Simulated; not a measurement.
# ZrCoF6: which magnetic order is lowest

Aim: find out whether ZrCoF6 carries moments, and which collinear order costs least.

Main program and level: unnamed code; PBE with U = 2.8 eV on Co d; plane-wave spin-polarised DFT, collinear, default PAW files, self-consistent single point.

### 1. Starting point

It takes space group R-3 (No. 148, trigonal). Conventional cell: a = 5.466 Å, b = 5.466 Å, c = 13.982 Å, α = 90.00°, β = 90.00°, γ = 120.00°. Zr has 6 F at 2.01 Å nearest. Nearest to Co lie 6 F at 2.02 Å. Nearest to F lie 1 Zr at 2.01 Å and 1 Co at 2.02 Å. Farther neighbours and most contacts between anions are not listed.

### 2. Order 1, typed as ferro +

The first start has every moment pointing the same way.

Contents of input.yaml:

```yaml
crystal:
  lattice:
    - [2.733, 1.5778982857, 4.6606666667]
    - [-2.733, 1.5778982857, 4.6606666667]
    - [0.0, -3.1557965714, 4.6606666667]
  atoms:
    - { symbol: Zr, position: [0.5, 0.5, 0.5] }
    - { symbol: Co, position: [0.0, 0.0, 0.0], spin: 3.0 }
    - { symbol: F, position: [0.168, 0.333, 0.751] }
    - { symbol: F, position: [0.751, 0.168, 0.333] }
    - { symbol: F, position: [0.333, 0.751, 0.168] }
    - { symbol: F, position: [0.832, 0.667, 0.249] }
    - { symbol: F, position: [0.249, 0.832, 0.667] }
    - { symbol: F, position: [0.667, 0.249, 0.832] }
magnetization:
  spin_polarized: true
kpoints:
  mp_grid: { grid: [6, 6, 6] }
hamiltonian:
  xc: pbe
  hubbard:
    sites: [{ species: Co, l: d, u_eff: 2.8 }]
    projectors: ortho-atomic
scf:
  occupations: { method: fermi_dirac, width: 0.02 }
checkpoint:
  write: ground.run
  compress: false
  write_wavefunctions: false
  write_every: 100000
```

Command:

```bash
> dft run input.yaml --threads 4 --pin off --max-ram 8192MiB --backend cpu --events-out ev --progress --plain --runs-dir out
```

Numbers of over 12 decimals in the logs are rounded to 6 here.

The log of the run:

```text
Engine: dft, aarch64-unknown-linux-gnu
Pseudopotentials: kind: paw
Pseudopotential: Zr, paw, valence charge 12, recommended cutoff 420 eV (normal), Zr.paw
Pseudopotential: Co, paw, valence charge 17, recommended cutoff 420 eV (normal), Co.paw
Pseudopotential: F, paw, valence charge 7, recommended cutoff 420 eV (normal), F.paw
Functional definition: PBE
  parameter kappa = 0.804
  parameter beta = 0.066725
  exchange = pbe_x(kappa = kappa, mu = beta*pi^2/3)
  correlation = pbe_c(beta = beta)
Crystal: 8 atoms, lattice volume = 120.592 Å³
Basis set: ecut = 420 eV, 2355 PW (Γ)
Bands: 45, of which v1, the nominal top of the filled ones, is band 36 counted from 1 (35 counted from 0)
Symmetry: 6 space group operations
Space group: R-3 (ITA 148), of the structure as read, at distance tolerance 4.9e-5 Å
Magnetic group: BNS 148.17 (UNI 1247), of the structure as read, at distance tolerance 4.9e-5 Å
k-points: 40 of 216
Non-local potential: Zr, projectors of the file, l = 0: 3, l = 1: 2, l = 2: 2, l = 3: 2
Non-local potential: Co, projectors of the file, l = 0: 3, l = 1: 2, l = 2: 3, l = 3: 1
Non-local potential: F, projectors of the file, l = 0: 2, l = 1: 2, l = 2: 1
PAW form: soft (Blöchl's): semilocal exchange-correlation on the pseudo side does not see the compensation charge
PAW one-centre angular grid: Zr, 590 points (default); XC on 64 Gauss nodes
PAW one-centre angular grid: Co, 590 points (default); XC on 64 Gauss nodes
PAW one-centre angular grid: F, 110 points (default); XC on 64 Gauss nodes
Initial density: superposition of atomic densities (chi_scale 0.1, normalization cell, long waves kept (reshape's long-wave potential 0.01 eV rms))
Starting moments: Σ|m| = 3 μB on 1 of 8 sites
Initial wavefunctions: pseudopotential atomic-orbital guess
Functional: x = pbe(κ = 0.804, μ = 0.219515), c = pbe(β = 0.066725)
SCF iter   1: F=—  HF=-14186.945058 eV  |F-HF|=—  |Δ(HF+E_count)|=         —  Δρ=3.26e-1 (↑1.03e-1 ↓3.26e-1)  dr2=1.76e2  dr2_m=1.63e1  M=0.433 μB ∫|m|=0.489 μB  β_m=0.30  ethr=3.10e-3  ⟨swp⟩=6.6  Hψ=14025  notcnv=0
preconditioner: auto → none  [metal: Δε(μ)=0.004 eV  Ē_g=15.491 eV  σ=0.020 eV  W_gap=0.05  n_scr=26 (ndim 8)  ℏωp=26.4 eV  f_vac=0.183  D(μ)=22.07/eV (n_scr^D=380)  sad-step TF]
SCF iter   2: F=—  HF=-14166.482543 eV  |F-HF|=—  |Δ(HF+E_count)|=    2.05e1  Δρ=8.00e-2 (↑3.72e-2 ↓8.00e-2)  dr2=4.40e0  dr2_m=1.57e0  M=3.000 μB ∫|m|=3.012 μB  β_m=1.00  ethr=3.10e-3  ⟨swp⟩=3.9  Hψ=9244  notcnv=0  defer=164
SCF iter   3: F=—  HF=-14164.864258 eV  |F-HF|=—  |Δ(HF+E_count)|=    1.62e0  Δρ=2.93e-2 (↑2.49e-2 ↓2.93e-2)  dr2=1.18e0  dr2_m=2.97e-2  M=3.000 μB ∫|m|=3.022 μB  β_m=1.00  ethr=3.10e-3  ⟨swp⟩=2.5  Hψ=7621  notcnv=0  defer=270
SCF iter   4: F=—  HF=-14165.296291 eV  |F-HF|=—  |Δ(HF+E_count)|=   4.32e-1  Δρ=2.51e-2 (↑6.74e-3 ↓2.51e-2)  dr2=1.95e-1  dr2_m=1.51e-1  M=3.000 μB ∫|m|=3.031 μB  β_m=0.30  ethr=1.66e-3  ⟨swp⟩=2.8  Hψ=7786  notcnv=0  defer=290
Mixer restart at iter 4: flushing history
spin-set hold released at iteration 4 (site moments contracting): the magnetisation degrees of freedom join the quasi-Newton model from the next iteration; the mixer history was flushed
SCF iter   5: F=—  HF=-14166.006122 eV  |F-HF|=—  |Δ(HF+E_count)|=   7.10e-1  Δρ=2.03e-2 (↑4.66e-3 ↓2.03e-2)  dr2=1.40e-1  dr2_m=1.00e-1  M=3.000 μB ∫|m|=3.036 μB  β_m=0.63  ethr=2.75e-4  ⟨swp⟩=2.0  Hψ=6541  notcnv=0  defer=290
SCF iter   6: F=—  HF=-14167.180101 eV  |F-HF|=—  |Δ(HF+E_count)|=    1.17e0  Δρ=1.82e-2 (↑1.52e-2 ↓1.82e-2)  dr2=7.41e-1  dr2_m=2.25e-2  M=3.000 μB ∫|m|=3.031 μB  β_m=0.51  ethr=1.97e-4  ⟨swp⟩=3.1  Hψ=8361  notcnv=0  defer=303
SCF iter   7: F=—  HF=-14166.970665 eV  |F-HF|=—  |Δ(HF+E_count)|=   2.09e-1  Δρ=7.28e-3 (↑7.88e-4 ↓7.28e-3)  dr2=1.87e-2  dr2_m=1.33e-2  M=3.000 μB ∫|m|=3.035 μB  β_m=0.65  ethr=1.97e-4  ⟨swp⟩=3.0  Hψ=7858  notcnv=0  defer=295
SCF iter   8: F=—  HF=-14166.966976 eV  |F-HF|=—  |Δ(HF+E_count)|=   3.69e-3  Δρ=3.10e-3 (↑9.32e-4 ↓3.10e-3)  dr2=6.56e-3  dr2_m=2.19e-3  M=3.000 μB ∫|m|=3.034 μB  β_m=0.75  ethr=2.63e-5  ⟨swp⟩=2.0  Hψ=7536  notcnv=0  defer=295
SCF iter   9: F=—  HF=-14166.983100 eV  |F-HF|=—  |Δ(HF+E_count)|=   1.61e-2  Δρ=1.40e-3 (↑4.67e-4 ↓1.40e-3)  dr2=1.34e-3  dr2_m=4.26e-4  M=3.000 μB ∫|m|=3.034 μB  β_m=0.70  ethr=9.25e-6  ⟨swp⟩=2.0  Hψ=6608  notcnv=0  defer=295
SCF iter  10: F=—  HF=-14166.984546 eV  |F-HF|=—  |Δ(HF+E_count)|=   1.45e-3  Δρ=9.41e-4 (↑3.04e-4 ↓9.41e-4)  dr2=5.49e-4  dr2_m=2.07e-4  M=3.000 μB ∫|m|=3.034 μB  β_m=0.75  ethr=1.89e-6  ⟨swp⟩=2.0  Hψ=6068  notcnv=0  defer=295
SCF iter  11: F=—  HF=-14166.986124 eV  |F-HF|=—  |Δ(HF+E_count)|=   1.58e-3  Δρ=3.25e-4 (↑3.69e-5 ↓3.25e-4)  dr2=3.14e-5  dr2_m=2.79e-5  M=3.000 μB ∫|m|=3.033 μB  β_m=0.85  ethr=7.74e-7  ⟨swp⟩=2.0  Hψ=5631  notcnv=0  defer=295
SCF iter  12: F=—  HF=-14166.986344 eV  |F-HF|=—  |Δ(HF+E_count)|=   2.20e-4  Δρ=4.19e-5 (↑2.33e-5 ↓4.19e-5)  dr2=2.63e-6  dr2_m=4.24e-7  M=3.000 μB ∫|m|=3.033 μB  β_m=0.79  ethr=4.42e-8  ⟨swp⟩=2.0  Hψ=6148  notcnv=0  defer=295
SCF iter  13: F=—  HF=-14166.986345 eV  |F-HF|=—  |Δ(HF+E_count)|=   6.73e-7  Δρ=2.52e-5 (↑1.03e-5 ↓2.52e-5)  dr2=4.16e-7  dr2_m=2.06e-7  M=3.000 μB ∫|m|=3.033 μB  β_m=0.81  ethr=3.70e-9  ⟨swp⟩=2.0  Hψ=6145  notcnv=0  defer=295
SCF iter  14: F=—  HF=-14166.986345 eV  |F-HF|=—  |Δ(HF+E_count)|=   6.40e-7  Δρ=1.04e-5 (↑2.13e-6 ↓1.04e-5)  dr2=3.89e-8  dr2_m=3.09e-8  M=3.000 μB ∫|m|=3.033 μB  β_m=0.91  ethr=1.41e-10  ⟨swp⟩=3.0  Hψ=9600  notcnv=0
SCF iter  15: F=-14166.986346 eV  HF=-14166.986346 eV  |F-HF|=5.90e-8  |Δ(HF+E_count)|=   5.65e-7  Δρ=7.18e-6 (↑2.61e-6 ↓7.18e-6)  dr2=3.30e-8  dr2_m=1.33e-8  M=3.000 μB ∫|m|=3.033 μB  ethr=5.49e-11  ⟨swp⟩=3.0  Hψ=9520  notcnv=0
SCF 1 converged in 15 iterations: F = -14166.986346 eV  dr2 = 3.30e-8
  greatest PAW one-centre occupation: 1.004 electrons in one spin orbital (limit 2), on the Co atom at site 1 (counted from 0), in its partial waves of l = 1
Symmetry: 2 space group operations
k-points: 112 of 216
Initial density: read from a saved state, or passed on in memory by an earlier SCF of this step, an earlier step, the calling program or the single point that the run made first
Starting moments: Σ|m| = 3 μB on 1 of 8 sites; this step starts from the density that it was given
Initial wavefunctions: those read from a saved state, or passed on in memory by an earlier step or the calling program
iter 1 solved again at ethr=4.67e-11 eV; its pass at ethr=1.41e-6 eV (dr2=3.31e-8 eV) is discarded
SCF iter   1: F=—  HF=-14166.986346 eV  |F-HF|=—  |Δ(HF+E_count)|=         —  Δρ=7.18e-6 (↑2.61e-6 ↓7.18e-6)  dr2=3.31e-8  dr2_m=1.33e-8  M=3.000 μB ∫|m|=3.033 μB  ethr=4.67e-11  ⟨swp⟩=1.0  Hψ=48026  notcnv=0
preconditioner: auto → Resta (q_TF=auto, 2.498 Å⁻¹)  ε∞=3.7  [insulator: Δε(μ)=3.080 eV  Ē_g=16.137 eV  σ=0.020 eV  W_gap=1.00  n_scr=26 (ndim 8)  ℏωp=26.4 eV  f_vac=0.270  D(μ)=0.00/eV (n_scr^D=0)  ε∞_Penn≈3.7]
spin=Collinear: Resta preconditioning applied to the charge; magnetization (m = ρ↑ − ρ↓) channel mixes plain (no charge-response kernel on spin).
SCF iter   2: F=—  HF=-14166.986345 eV  |F-HF|=—  |Δ(HF+E_count)|=   4.82e-7  Δρ=2.11e-5 (↑1.33e-5 ↓2.11e-5)  dr2=1.09e-6  dr2_m=6.81e-8  M=3.000 μB ∫|m|=3.033 μB  ethr=1.41e-6  ⟨swp⟩=1.0  Hψ=28130  notcnv=0
SCF iter   3: F=-14166.986346 eV  HF=-14166.986346 eV  |F-HF|=4.89e-10  |Δ(HF+E_count)|=   8.40e-7  Δρ=2.76e-6 (↑1.14e-6 ↓2.76e-6)  dr2=4.30e-9  dr2_m=2.21e-9  M=3.000 μB ∫|m|=3.033 μB  ethr=1.41e-10  ⟨swp⟩=2.0  Hψ=28844  notcnv=0
an SCF along what the orbitals of the run's state read of its open shells (or to have them read: on a GPU, or by another smearing), with 4 of the crystal's symmetry operations given up (112 k-points in place of 40), reached no lower state that the run goes on to. This is no proof of a minimum
SCF converged after 15 iterations
Magnetization: 3.0000 μB (37.0000 up, 34.0000 down)
Absolute magnetization: 3.0311 μB (∫|ρ↑−ρ↓|, with the PAW one-centre terms)
Spin contamination: 0.0029 ħ² per cell (⟨S²⟩ above its minimum at these occupations)
Per-site moments (μB) at R_I (Å): [(0.011278, 0.828507), (2.609278, 0.831938), (0.027851, 0.828507), (0.027851, 0.828507), (0.027851, 0.828507), (0.027851, 0.828507), (0.027851, 0.828507), (0.027851, 0.828507)]
Free energy (F): -14166.986346 eV
Harris-Foulkes:  -14166.986346 eV  (|F-HF|=5.90e-8)
Internal energy: -14166.986346 eV  (E = F + TS)
E sigma→0 (E₀):  -14166.986346 eV
Fermi energy:    4.808732 eV
--- Per-component energies (eV) ---
  E_band       = -974.630747
  E_kinetic    = 2011.959926
  E_local      = -9791.970559  (includes V_loc(G=0)·N_el)
  E_nonlocal   = 984.186281
  E_hartree    = 3900.568192
  E_xc         = -794.236930
  E_vxc        = -1002.394550  (∫ρ·V_xc dr)
  E_hubbard    = 0.338923  (on-site DFT+U / exact-exchange correction)
  E_vhub       = -9.426155  (the Hubbard potential's part of the band-sum identity)
  E_paw        = -5675.519023  (= ΣΔE_a)
  E_vpaw       = -968.128219  (= ΣTr[D̂ρ^β])
  E_aug_tail   = 0.012701  (compensation charges beyond the density's cutoff)
  E_ewald      = -4802.325858
  E_smearing   = -0.000000  (= −TS)
  E_closure    = -0.000000  (closes the sum)
  Σ components = -14166.986346   (vs F -14166.986346, Δ=0.00e0)
Occupation matrices written to <dir>
```

Elapsed: 62 s, on 4 threads of Arm Neoverse V2, shared host; peak memory 2.9 GiB.

In the SCF lines HF is the Harris–Foulkes energy and dr2 the Hartree energy of the density residual, in eV; the loop may stop once dr2 is under the threshold and the program's other checks hold. Hψ counts applications of the Hamiltonian.

Site moment by atom:

| atom | site moment (μB) |
| --- | --- |
| Zr1 | 0.01 |
| Co2 | 2.61 |
| F3 | 0.03 |
| F4 | 0.03 |
| F5 | 0.03 |
| F6 | 0.03 |
| F7 | 0.03 |
| F8 | 0.03 |

The run ends ferromagnetic, with moments up to 2.61 μB.

### 3. Order 2, typed as antiferro q=(0,0,1/2) +−

Wavevectors q are in fractions of the reciprocal vectors of the first cell as typed.

Opposed moments come next; the k mesh has the same density, so that energies compare.

To compare like with like, the orbital state of the lowest run so far is carried over.

The cell is doubled to 16 atoms to hold this order.

Contents of input.yaml:

```yaml
crystal:
  lattice:
    - [2.733, 1.5778982857, 4.6606666667]
    - [-2.733, 1.5778982857, 4.6606666667]
    - [0.0, -6.3115931428, 9.3213333334]
  atoms:
    - { symbol: Zr, position: [0.5, 0.5, 0.25] }
    - { symbol: Zr, position: [0.5, 0.5, 0.75] }
    - { symbol: Co, position: [0.0, 0.0, 0.0], spin: 3.0 }
    - { symbol: Co, position: [0.0, 0.0, 0.5], spin: -3.0 }
    - { symbol: F, position: [0.168, 0.333, 0.3755] }
    - { symbol: F, position: [0.168, 0.333, 0.8755] }
    - { symbol: F, position: [0.751, 0.168, 0.1665] }
    - { symbol: F, position: [0.751, 0.168, 0.6665] }
    - { symbol: F, position: [0.333, 0.751, 0.084] }
    - { symbol: F, position: [0.333, 0.751, 0.584] }
    - { symbol: F, position: [0.832, 0.667, 0.1245] }
    - { symbol: F, position: [0.832, 0.667, 0.6245] }
    - { symbol: F, position: [0.249, 0.832, 0.3335] }
    - { symbol: F, position: [0.249, 0.832, 0.8335] }
    - { symbol: F, position: [0.667, 0.249, 0.416] }
    - { symbol: F, position: [0.667, 0.249, 0.916] }
magnetization:
  spin_polarized: true
kpoints:
  mp_grid: { grid: [6, 6, 3] }
hamiltonian:
  xc: pbe
  hubbard:
    occupation_matrices:
      a1_more:
        matrix:
          - [0.998, 0.0, 0.0, 0.0, 0.0]
          - [0.0, 0.9957, 0.0, 0.0011, -0.0011]
          - [0.0, 0.0, 0.9957, -0.0011, -0.0011]
          - [0.0, 0.0011, -0.0011, 0.9969, 0.0]
          - [0.0, -0.0011, -0.0011, 0.0, 0.9969]
      a1_less:
        matrix:
          - [0.0361, 0.0, 0.0, 0.0, 0.0]
          - [0.0, 0.5795, 0.0, 0.3262, -0.3039]
          - [0.0, 0.0, 0.5795, -0.3039, -0.3262]
          - [0.0, 0.3262, -0.3039, 0.5188, 0.0]
          - [0.0, -0.3039, -0.3262, 0.0, 0.5188]
    sites:
      - { site: 2, l: d, u_eff: 2.8, starting_ns: [{ spin: up, occupation_matrix: a1_more }, { spin: down, occupation_matrix: a1_less }] }
      - { site: 3, l: d, u_eff: 2.8, starting_ns: [{ spin: up, occupation_matrix: a1_less }, { spin: down, occupation_matrix: a1_more }] }
    projectors: ortho-atomic
scf:
  occupations: { method: fermi_dirac, width: 0.02 }
  lower_state_search: "off"
checkpoint:
  write: ground.run
  compress: false
  write_wavefunctions: false
  write_every: 100000
```

The log of the run:

```text
[...]
Crystal: 16 atoms, lattice volume = 241.184 Å³
Basis set: ecut = 420 eV, 4723 PW (Γ)
Bands: 90, of which v1, the nominal top of the filled ones, is band 71 counted from 1 (70 counted from 0)
Symmetry: 2 space group operations
[...]
k-points: 56 of 108
[...]
Starting moments: Σ|m| = 6 μB on 2 of 16 sites
Starting magnetic order: antiferromagnet; a translation exchanges its spin sublattices: spin-degenerate at every k-point
[...]
SCF iter   1: F=—  HF=-28371.825756 eV  |F-HF|=—  |Δ(HF+E_count)|=         —  Δρ=2.41e-1 (↑2.41e-1 ↓2.41e-1)  dr2=3.51e2  dr2_m=3.24e1  M=0.000 μB ∫|m|=0.551 μB  β_m=0.30  ethr=3.10e-3  ⟨swp⟩=5.9  Hψ=18601  notcnv=0  defer=70
[...]
SCF iter  13: F=-28333.976581 eV  HF=-28333.976581 eV  |F-HF|=1.60e-9  |Δ(HF+E_count)|=   1.03e-7  Δρ=2.44e-6 (↑2.44e-6 ↓2.44e-6)  dr2=2.00e-8  dr2_m=2.90e-9  M=0.000 μB ∫|m|=6.025 μB  ethr=3.72e-11  ⟨swp⟩=1.0  Hψ=13720  notcnv=0
SCF 1 converged in 13 iterations: F = -28333.976581 eV  dr2 = 2.00e-8
[...]
SCF converged after 13 iterations
an eigenvalue changed by more than its tolerance at an iteration that met the thresholds in force, so the SCF went on 1 time: the last check found none over its tolerance
Magnetization: 0.0000 μB (71.0000 up, 71.0000 down)
Absolute magnetization: 6.0216 μB (∫|ρ↑−ρ↓|, with the PAW one-centre terms)
[...]
Per-site moments (μB) at R_I (Å): [(-2.0296631606921797e-17, 0.828507), (2.0575524861536775e-17, 0.828507), (2.608092, 0.831938), (-2.608092, 0.831938), (-0.026414, 0.828507), (0.026414, 0.828507), (0.026478, 0.828507), (-0.026478, 0.828507), (0.026213, 0.828507), (-0.026213, 0.828507), (0.026414, 0.828507), (-0.026414, 0.828507), (-0.026478, 0.828507), (0.026478, 0.828507), (-0.026213, 0.828507), (0.026213, 0.828507)]
Free energy (F): -28333.976581 eV
[...]
Internal energy: -28333.976581 eV  (E = F + TS)
E sigma→0 (E₀):  -28333.976581 eV
Fermi energy:    4.826378 eV
[...]
--- Specified on-site occupations, and those of the state reported ---
  electrons in the specified blocks: 14.4318 specified, 14.4352 found
  site 3 (l=d) ↑: largest change of an orbital's occupation 0.0006; electrons 2.2327 specified, 2.2335 found; spectral distance 0.0006
  site 2 (l=d) ↓: largest change of an orbital's occupation 0.0006; electrons 2.2327 specified, 2.2335 found; spectral distance 0.0006
[...]
Occupation matrices written to <dir>
```

Elapsed: 31 s, on 4 threads; peak memory 2.1 GiB; 2 min of CPU time.

Site moment by atom:

| atom | site moment (μB) |
| --- | --- |
| Zr1 | 0.00 |
| Zr2 | 0.00 |
| Co3 | 2.61 |
| Co4 | -2.61 |
| F5 | -0.03 |
| F6 | 0.03 |
| F7 | 0.03 |
| F8 | -0.03 |
| F9 | 0.03 |
| F10 | -0.03 |
| F11 | 0.03 |
| F12 | -0.03 |
| F13 | -0.03 |
| F14 | 0.03 |
| F15 | -0.03 |
| F16 | 0.03 |

The run ends antiferromagnetic, with moments up to 2.61 μB, 0.243 meV an atom below the first run in free energy.

### 4. Run 3 (antiferro q=(0,1/2,1/2) +−)

A self-consistent run from these starting moments shows which magnetic state they lead to.

The shells start from the occupation matrices of the lowest run so far, in the hope that the orders share one orbital state.

The cell is doubled to 16 atoms to hold this order.

This run holds the same structure in another cell (b 5.629 → 11.257 Å, c 11.257 → 9.841 Å, α 58.1 → 29.0°, β 58.1 → 52.8°).

Contents of input.yaml:

```yaml
crystal:
  lattice:
    - [2.733, 1.5778982857, 4.6606666667]
    - [-5.466, 3.1557965714, 9.3213333334]
    - [-2.733, -1.5778982857, 9.3213333334]
  atoms:
    - { symbol: Zr, position: [0.5, 0.0, 0.5] }
    - { symbol: Zr, position: [0.5, 0.5, 0.5] }
    - { symbol: Co, position: [0.0, 0.0, 0.0], spin: 3.0 }
    - { symbol: Co, position: [0.0, 0.5, 0.0], spin: -3.0 }
    - { symbol: F, position: [0.168, 0.791, 0.751] }
    - { symbol: F, position: [0.168, 0.291, 0.751] }
    - { symbol: F, position: [0.751, 0.9175, 0.333] }
    - { symbol: F, position: [0.751, 0.4175, 0.333] }
    - { symbol: F, position: [0.333, 0.2915, 0.168] }
    - { symbol: F, position: [0.333, 0.7915, 0.168] }
    - { symbol: F, position: [0.832, 0.209, 0.249] }
    - { symbol: F, position: [0.832, 0.709, 0.249] }
    - { symbol: F, position: [0.249, 0.0825, 0.667] }
    - { symbol: F, position: [0.249, 0.5825, 0.667] }
    - { symbol: F, position: [0.667, 0.7085, 0.832] }
    - { symbol: F, position: [0.667, 0.2085, 0.832] }
magnetization:
  spin_polarized: true
kpoints:
  mp_grid: { grid: [6, 3, 6] }
hamiltonian:
  xc: pbe
  hubbard:
    occupation_matrices:
      a1_more:
        matrix:
          - [0.998, 0.0, 0.0, 0.0, 0.0]
          - [0.0, 0.9956, 0.0, 0.0011, -0.0012]
          - [0.0, 0.0, 0.9956, -0.0012, -0.0011]
          - [0.0, 0.0011, -0.0012, 0.9969, 0.0]
          - [0.0, -0.0012, -0.0011, 0.0, 0.9969]
      a1_less:
        matrix:
          - [0.0361, 0.0, 0.0, 0.0, 0.0]
          - [0.0, 0.5795, 0.0, 0.3259, -0.304]
          - [0.0, 0.0, 0.5795, -0.304, -0.3259]
          - [0.0, 0.3259, -0.304, 0.5192, 0.0]
          - [0.0, -0.304, -0.3259, 0.0, 0.5192]
    sites:
      - { site: 2, l: d, u_eff: 2.8, starting_ns: [{ spin: up, occupation_matrix: a1_more }, { spin: down, occupation_matrix: a1_less }] }
      - { site: 3, l: d, u_eff: 2.8, starting_ns: [{ spin: up, occupation_matrix: a1_less }, { spin: down, occupation_matrix: a1_more }] }
    projectors: ortho-atomic
scf:
  occupations: { method: fermi_dirac, width: 0.02 }
  lower_state_search: "off"
checkpoint:
  write: ground.run
  compress: false
  write_wavefunctions: false
  write_every: 100000
```

The log of the run:

```text
[...]
Free energy (F): -28333.973023 eV
[...]
Internal energy: -28333.973023 eV  (E = F + TS)
E sigma→0 (E₀):  -28333.973023 eV
Fermi energy:    4.818758 eV
[...]
--- Specified on-site occupations, and those of the state reported ---
  electrons in the specified blocks: 14.4330 specified, 14.4344 found
[...]
Occupation matrices written to <dir>
[key lines of the parts left out:]
SCF converged after 14 iterations
Magnetization: 0.0000 μB (71.0000 up, 71.0000 down)
```

Run time: 29 s. Hardware: 4 threads; peak memory 2.1 GiB.

Site moment by atom:

| atom | site moment (μB) |
| --- | --- |
| Zr1 | 0.00 |
| Zr2 | 0.00 |
| Co3 | 2.61 |
| Co4 | -2.61 |
| F5 | -0.03 |
| F6 | 0.03 |
| F7 | 0.03 |
| F8 | -0.03 |
| F9 | -0.03 |
| F10 | 0.03 |
| F11 | -0.03 |
| F12 | 0.03 |
| F13 | 0.03 |
| F14 | -0.03 |
| F15 | -0.03 |
| F16 | 0.03 |

The run ends antiferromagnetic, with moments up to 2.61 μB.

(Part 1 of 2 ends here.)

[Logs and program files are shortened in this print: banners, set-up blocks, solver, clock and traceback lines can be left out without a mark of their own.]

[Logs are printed without paths, hosts, clocks, repeated set-up lines and the standing remarks that a program may print on its own settings, such as how far it seeks lower states.]

[Hosts, paths, dates, database ids (printed as entryN), source tags and the programs' standing remarks are cut or masked in the printed files.]

[Where a cell is said to come from a database of computed structures, the database is the Materials Project.]
